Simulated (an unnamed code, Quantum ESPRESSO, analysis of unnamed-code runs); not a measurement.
# Where Li_i (8-fold void) puts its levels in Li2O (Fm-3m)

At which Fermi levels does Li_i (8-fold void) in Li2O (Fm-3m) change its charge? Model: a cell of 81 host atoms with 1 Li put in.

Method: plane-wave PAW DFT, PBEsol, in the unnamed code.

**1. Set-up**

The cell holds 82 atoms: 55 Li and 27 O. Cell: a = 9.719 Å, b = 9.719 Å, c = 9.719 Å, α = 60.0°, β = 60.0°, γ = 60.0°. It derives from Li2O (space group Fm-3m). Nearest the centre at fractional (0.167, 0.833, 0.833): Li82 at 0.00 Å, Li16 at 1.98 Å, Li22 at 1.98 Å, Li26 at 1.98 Å, Li53 at 1.98 Å, Li25 at 1.98 Å, Li8 at 1.98 Å, Li20 at 1.98 Å.

Structure file:

```xyz
82
Lattice="0.0000 6.8726 6.8726 6.8726 0.0000 6.8726 6.8726 6.8726 0.0000" Properties=species:S:1:pos:R:3 pbc="T T T"
Li    3.4363    3.4363    3.4363
Li    1.1454    1.1454    1.1454
O     0.0000    0.0000    0.0000
Li    5.7272    5.7272    3.4363
Li    3.4363    3.4363    1.1454
O     2.2909    2.2909    0.0000
Li    8.0180    8.0180    3.4363
Li    5.7272    5.7272    1.1454
O     4.5817    4.5817    0.0000
Li    5.7272    3.4363    5.7272
Li    3.4363    1.1454    3.4363
O     2.2909    0.0000    2.2909
Li    8.0180    5.7272    5.7272
Li    5.7272    3.4363    3.4363
O     4.5817    2.2909    2.2909
Li   10.3089    8.0180    5.7272
Li    8.0180    5.7272    3.4363
O     6.8726    4.5817    2.2909
Li    8.0180    3.4363    8.0180
Li    5.7272    1.1454    5.7272
O     4.5817    0.0000    4.5817
Li   10.3089    5.7272    8.0180
Li    8.0180    3.4363    5.7272
O     6.8726    2.2909    4.5817
Li   12.5997    8.0180    8.0180
Li   10.3089    5.7272    5.7272
O     9.1634    4.5817    4.5817
Li    3.4363    5.7272    5.7272
Li    1.1454    3.4363    3.4363
O     0.0000    2.2909    2.2909
Li    5.7272    8.0180    5.7272
Li    3.4363    5.7272    3.4363
O     2.2909    4.5817    2.2909
Li    8.0180   10.3089    5.7272
Li    5.7272    8.0180    3.4363
O     4.5817    6.8726    2.2909
Li    5.7272    5.7272    8.0180
Li    3.4363    3.4363    5.7272
O     2.2909    2.2909    4.5817
Li    8.0180    8.0180    8.0180
Li    5.7272    5.7272    5.7272
O     4.5817    4.5817    4.5817
Li   10.3089   10.3089    8.0180
Li    8.0180    8.0180    5.7272
O     6.8726    6.8726    4.5817
Li    8.0180    5.7272   10.3089
Li    5.7272    3.4363    8.0180
O     4.5817    2.2909    6.8726
Li   10.3089    8.0180   10.3089
Li    8.0180    5.7272    8.0180
O     6.8726    4.5817    6.8726
Li   12.5997   10.3089   10.3089
Li   10.3089    8.0180    8.0180
O     9.1634    6.8726    6.8726
Li    3.4363    8.0180    8.0180
Li    1.1454    5.7272    5.7272
O     0.0000    4.5817    4.5817
Li    5.7272   10.3089    8.0180
Li    3.4363    8.0180    5.7272
O     2.2909    6.8726    4.5817
Li    8.0180   12.5997    8.0180
Li    5.7272   10.3089    5.7272
O     4.5817    9.1634    4.5817
Li    5.7272    8.0180   10.3089
Li    3.4363    5.7272    8.0180
O     2.2909    4.5817    6.8726
Li    8.0180   10.3089   10.3089
Li    5.7272    8.0180    8.0180
O     4.5817    6.8726    6.8726
Li   10.3089   12.5997   10.3089
Li    8.0180   10.3089    8.0180
O     6.8726    9.1634    6.8726
Li    8.0180    8.0180   12.5997
Li    5.7272    5.7272   10.3089
O     4.5817    4.5817    9.1634
Li   10.3089   10.3089   12.5997
Li    8.0180    8.0180   10.3089
O     6.8726    6.8726    9.1634
Li   12.5997   12.5997   12.5997
Li   10.3089   10.3089   10.3089
O     9.1634    9.1634    9.1634
Li   11.4543    6.8726    6.8726
```

Screening for the image-charge correction: ε∞ = 2.94, ε0 = 7.43, from a response run on this crystal (DFPT, PBEsol, ph.x of Quantum ESPRESSO) at that run's own cell.

The cell's shortest repeat is 9.7 Å.

**2. The unnamed code: the charge states**

Each charge needs its own total energy at its own relaxed structure. The first state starts from small random displacements of the atoms near the defect, and the others from the structure of a charge already relaxed. A uniform background keeps charged cells neutral.

Method: plane-wave PAW DFT, PBEsol. One state in full; the table below says how the others differ.

input.yaml

```yaml
crystal:
  lattice:
    - [0.0, 6.8725859232, 6.8725859232]
    - [6.8725859232, 0.0, 6.8725859232]
    - [6.8725859232, 6.8725859232, 0.0]
  atoms:
    - { symbol: Li, position: [0.25, 0.25, 0.25] }
    - { symbol: Li, position: [0.0833333333, 0.0833333333, 0.0833333333] }
    - { symbol: O, position: [-0.0023595394, 0.0010680967, -0.0041180774] }
[... 4 atom lines left out ...]
    - { symbol: Li, position: [0.0790976244, 0.0888335559, 0.7479647907] }
[... 7 atom lines left out ...]
    - { symbol: Li, position: [0.2528101431, 0.5875186975, 0.9119346141] }
[... 3 atom lines left out ...]
    - { symbol: Li, position: [0.0804659833, 0.7493387056, 0.0807361733] }
[... 1 atom line left out ...]
    - { symbol: Li, position: [0.2488730959, 0.9155710585, 0.5795461368] }
[... 2 atom lines left out ...]
    - { symbol: Li, position: [0.2500082518, 0.9125002756, 0.9224149176] }
    - { symbol: Li, position: [0.0837307133, 0.7556049076, 0.7457059721] }
[... 21 atom lines left out ...]
    - { symbol: O, position: [0.3276129858, 0.666088622, 0.0030107349] }
[... 4 atom lines left out ...]
    - { symbol: Li, position: [0.4140525167, 0.7488531043, 0.7475384125] }
    - { symbol: O, position: [0.3290983752, 0.6722929346, 0.6670600697] }
[... 24 atom lines left out ...]
    - { symbol: Li, position: [0.9175348744, 0.914679848, 0.9123473018] }
[... 2 atom lines left out ...]
    - { symbol: Li, position: [0.1680359701, 0.8378794541, 0.8329139177] }
total_charge: -1
basis:
  ecutwfc: 420
  xc_grid: 2
hamiltonian:
  xc: pbesol
  pseudopotentials: { kind: paw, paw: { folder: soft_1 }, xc_functional: pbe }
kpoints:
  mp_grid: { grid: [1, 1, 1], shift: [0.25, 0.25, 0.25] }
scf:
  occupations: { method: fermi_dirac, width: 0.01 }
  max_iter: 200
output:
  forces: true
  eigenvalues: unsolved
  write_density: true
  write_potential: true
  volumetric_format: npy
relax:
  f_tol: 0.02
  max_steps: 70
```

Command:

```sh
> dft run input.yaml --threads 4 --pin off --max-ram 16015MiB --backend cpu --events-out ev --progress --plain --runs-dir out
```

Numbers of over 12 decimals in the logs are rounded to 6 here.

The program printed:

```text
[... repeated set-up lines and file paths are left out, and long positions are rounded to six places ...]
settings of this run that can trade accuracy for cost: output.eigenvalues: unsolved. Do not mix this run's numbers with those of runs without the same settings; the input reference describes each key
The last accepted step is kept in <dir> (removed where the run ends without a failure and the disk answers)
Engine: dft, x86_64-unknown-linux-gnu
Pseudopotentials: kind: paw
Pseudopotential: Li, paw, valence charge 3, recommended cutoff 420 eV (normal), soft_1/Li.paw
Pseudopotential: O, paw, valence charge 6, recommended cutoff 420 eV (normal), soft_1/O.paw
Functional definition: PBEsol
  exchange = pbesol_x
  correlation = pbesol_c
Crystal: 82 atoms, lattice volume = 649.218 Å³
Basis set: ecut = 420 eV, 12627 PW (Γ), exchange–correlation on 144×144×144 points (8 copies of the dense FFT grid, shifted against one another)
Bands: 246, of which v1, the nominal top of the filled ones, is band 164 counted from 1 (163 counted from 0)
Symmetry: 1 space group operations
Space group: P1 (ITA 1), of the structure as read, at distance tolerance 8.7e-5 Å
k-points: 1
Non-local potential: Li, projectors of the file, l = 0: 3, l = 1: 2, l = 2: 1
Non-local potential: O, projectors of the file, l = 0: 2, l = 1: 2, l = 2: 1
PAW form: soft (Blöchl's): semilocal exchange-correlation on the pseudo side does not see the compensation charge
PAW frozen core: O, regenerated for the run's functional, and the local potential with it (the file was generated under x = pbe(κ = 0.804, μ = 0.219515), c = pbe(β = 0.066725))
[...]
atom  25  Li    -0.00437353     0.00063365    -0.00474129
  atom  26  Li    -0.00028911     0.00087015     0.00594820
  [... 26 atoms left out ...]
  atom  53  Li     0.00229000    -0.00587248     0.00033434
  atom  54  O      0.00419813     0.00146852     0.00020821
  [... 24 atoms left out ...]
  atom  79  Li    -0.00059692     0.00260316     0.00262623
  [... 2 atoms left out ...]
  atom  82  Li    -0.00765216    -0.00567713    -0.01045068
  max |Σ_I F_I| component: 1.36e-5 eV/Å
--- Band table (eV) ---
  k-point 0: bands = ["-40.7881", "-39.2925", "-39.2650", "-39.2622", [... 238 left out ...] "16.1098", "16.1187", "16.2113", "16.2342"]
--- Relaxed structure (10 steps of the walk, 7 accepted, 0 SCFs on fresh bases) ---
  F+E_penalty+E_count = -26377.43249888 eV   max|allowed force component| = 1.369e-2 eV/Å
  atoms:
    - { symbol: Li, position: [0.248883, 0.248718, 0.252300] }
    - { symbol: Li, position: [0.082918, 0.085907, 0.083108] }
    [... 5 atoms left out ...]
    - { symbol: Li, position: [0.079707, 0.102176, 0.740087] }
    [... 7 atoms left out ...]
    - { symbol: Li, position: [0.259085, 0.565148, 0.919832] }
    [... 3 atoms left out ...]
    - { symbol: Li, position: [0.073425, 0.746852, 0.101716] }
    [... 1 atom left out ...]
    - { symbol: Li, position: [0.253037, 0.926271, 0.564731] }
    [... 2 atoms left out ...]
    - { symbol: Li, position: [0.255698, 0.922935, 0.922535] }
    - { symbol: Li, position: [0.077259, 0.744340, 0.744074] }
    [... 26 atoms left out ...]
    - { symbol: Li, position: [0.435079, 0.740239, 0.746583] }
    - { symbol: O, position: [0.324906, 0.676817, 0.670701] }
    [... 24 atoms left out ...]
    - { symbol: Li, position: [0.898038, 0.920277, 0.925835] }
    [... 2 atoms left out ...]
    - { symbol: Li, position: [0.166819, 0.834071, 0.833349] }
settings of this run that can trade accuracy for cost: output.eigenvalues: unsolved. Do not mix this run's numbers with those of runs without the same settings; the input reference describes each key
[key lines of the parts left out:]
SCF converged after 7 iterations
Free energy (F): -26377.432499 eV
Fermi energy:    8.375613 eV
```

The job ended after 39 s (4 threads of Intel Xeon Platinum 8488C (Sapphire Rapids), shared host; peak memory 1.3 GiB).

The runs, on 4 threads of Intel Xeon Platinum 8488C (Sapphire Rapids), shared host:

```csv
charge,moment held (μB),k-points,occupations,outcome,force calls,largest force component (eV/Å),time
−1,no spin,"one point at (¼, ¼, ¼)",fixed,not converged,-,-,22 s
−1,no spin,"one point at (¼, ¼, ¼)",0.01 eV wide,converged,10,0.014,39 s
+1,no spin,"one point at (¼, ¼, ¼)",fixed,converged,4,0.012,14 s
0,1,"one point at (¼, ¼, ¼)",fixed,converged,3,0.018,26 s
```

**3. Corrections and levels**

A charged cell interacts with its periodic copies and the background. The energy of a point charge, screened by the host's static dielectric constant, removes the leading part. The potential at far atoms (Gaussian weight of 0.7 Å), less the host's and less the model's, gives a shift, which enters times the charge.

The host is the defect-free supercell at the same k-points; band edges come from the unit cell, dense mesh. Chemical potentials: Li (bcc) and O (O2 molecule), in the same program.

unnamed code, by state, in eV:

```csv
charge,moment (μB),"energy over the host, electrons at the valence top",point-charge term,shift at far sites,its spread,correction
−1,0,-193.810,0.323,0.209,0.059,0.115
+1,0,-204.821,0.323,0.013,0.043,0.336
0,1,-199.323,0.000,0.112,0.042,0.000
```

Potentials at atomic sites for charge −1, some of the atoms:

```csv
atom,"distance from the model charge, at the starting site (Å)",potential less the host's (eV),point-charge model (eV)
Li26,2.124,-0.251,0.295
Li22,2.132,-0.205,0.291
O21,2.190,0.007,0.268
Li40,3.808,0.070,-0.049
Li43,3.811,0.079,-0.049
Li4,3.815,0.081,-0.049
Li50,3.816,0.049,-0.049
Li70,3.817,0.045,-0.050
O39,4.003,-0.025,-0.061
O18,4.007,-0.025,-0.061
Li14,4.974,0.153,-0.090
Li7,4.991,0.117,-0.090
O60,5.100,0.062,-0.103
O63,5.121,-0.026,-0.102
Li41,5.944,0.091,-0.134
Li37,5.947,0.091,-0.134
O69,6.870,-0.040,-0.154
```

Levels between the charges obtained, the lowest state of each, in eV from the valence top:

```csv
level,corrected,uncorrected
(+1/0),5.162,5.498
(0/−1),5.628,5.513
```

Limit set by the element alone; other compounds of these elements are not counted. Chemical potentials from the elements' reference states: Li 0.00 eV, O -5.60 eV. Formation energies (Li-rich), with the Fermi level at the valence top and at the conduction bottom (gap 4.88 eV):

```csv
charge,at valence top (eV),at conduction bottom (eV),correction included (eV)
+1,-1.49,3.39,0.34
0,3.68,3.68,0.00
−1,9.30,4.43,0.11
```

| Fermi level (eV) | lowest formation energy (eV) |
| --- | --- |
| 0.00 | -1.49 |
| 0.44 | -1.04 |
| 0.89 | -0.60 |
| 1.33 | -0.16 |
| 1.77 | 0.29 |
| 2.21 | 0.73 |
| 2.66 | 1.18 |
| 3.10 | 1.62 |
| 3.55 | 2.06 |
| 3.99 | 2.50 |
| 4.43 | 2.95 |
| 4.88 | 3.39 |

Limit set by the element alone; other compounds of these elements are not counted. Chemical potentials from the elements' reference states: O 0.00 eV, Li -2.80 eV. Formation energies (O-rich), with the Fermi level at the valence top and at the conduction bottom (gap 4.88 eV):

```csv
charge,at valence top (eV),at conduction bottom (eV),correction included (eV)
+1,1.31,6.19,0.34
0,6.47,6.47,0.00
−1,12.10,7.23,0.11
```

Fermi level (eV), lowest formation energy (eV) and a bar from the least value:
```
     0.00       1.31 
     0.44       1.76 ###
     0.89       2.20 #####
     1.33       2.64 ########
     1.77       3.08 ###########
     2.21       3.53 ##############
     2.66       3.97 ################
     3.10       4.42 ###################
     3.55       4.86 ######################
     3.99       5.30 #########################
     4.43       5.75 ###########################
     4.88       6.19 ##############################
```

**4. What came out**

- gap of the host: 4.88 eV
- formation energy at charge plus 1, Fermi level at the valence top, the exchanged atoms from their elements: -1.49 eV

**Reading.** With the unnamed code, Li_i (8-fold void) has no stable level inside the gap between charges −1 and +1 (the lowest state changes at (+1/0) 5.16 and (0/−1) 5.63 eV), in a gap of 4.88 eV. The largest correction, 0.336 eV at charge +1, is 0.323 eV from the point charge and 0.013 eV from the shift. Of the steps between neighbouring charges, (+1/0) (5.16 eV) and (0/−1) (5.63 eV) lie outside the gap. Where such a step puts a carrier into a host band, it costs more at these k-points than at the band edge (no band-filling term is applied), and its value means little; where the carrier stays bound, the too small gap or a large relaxation puts the step outside. At charge 0 the farther half of the atoms holds 50 % of the site moments, so the unpaired carrier is spread over the cell. At charge −1 and 0 the highest filled level, taken at these k-points, reaches the height of the host's conduction bottom or passes it, so a bound state there is at best a resonance with the band. Under Li-rich conditions the lowest formation energy of the charges run is negative for Fermi levels from 0.00 to 1.49 eV. Where the chemical potentials rest on the O2 molecule, as in the limit rich in that element, it is taken at 0 K, with no correction of the binding and no zero-point energy. Limits: one k-point off the zone centre stands for the whole zone; the host was not tested for a distortion of lower energy; PBEsol makes the gap too small and tends to spread out bound carriers.

[Logs are printed without paths, hosts, clocks, repeated set-up lines and the standing remarks that a program may print on its own settings, such as how far it seeks lower states.]

[Hosts, paths, dates, database ids (printed as entryN), source tags and the programs' standing remarks are cut or masked in the printed files.]

[Where a table of states has a column of steps, it counts the stored structures, which are thinned; the runs took as many ionic steps or more.]

[For some hosts the program warned that the k-mesh of the response run may be too coarse for force constants and the static dielectric constant; such warnings are not shown here.]

[This study's Quantum ESPRESSO runs used version 7.5.]
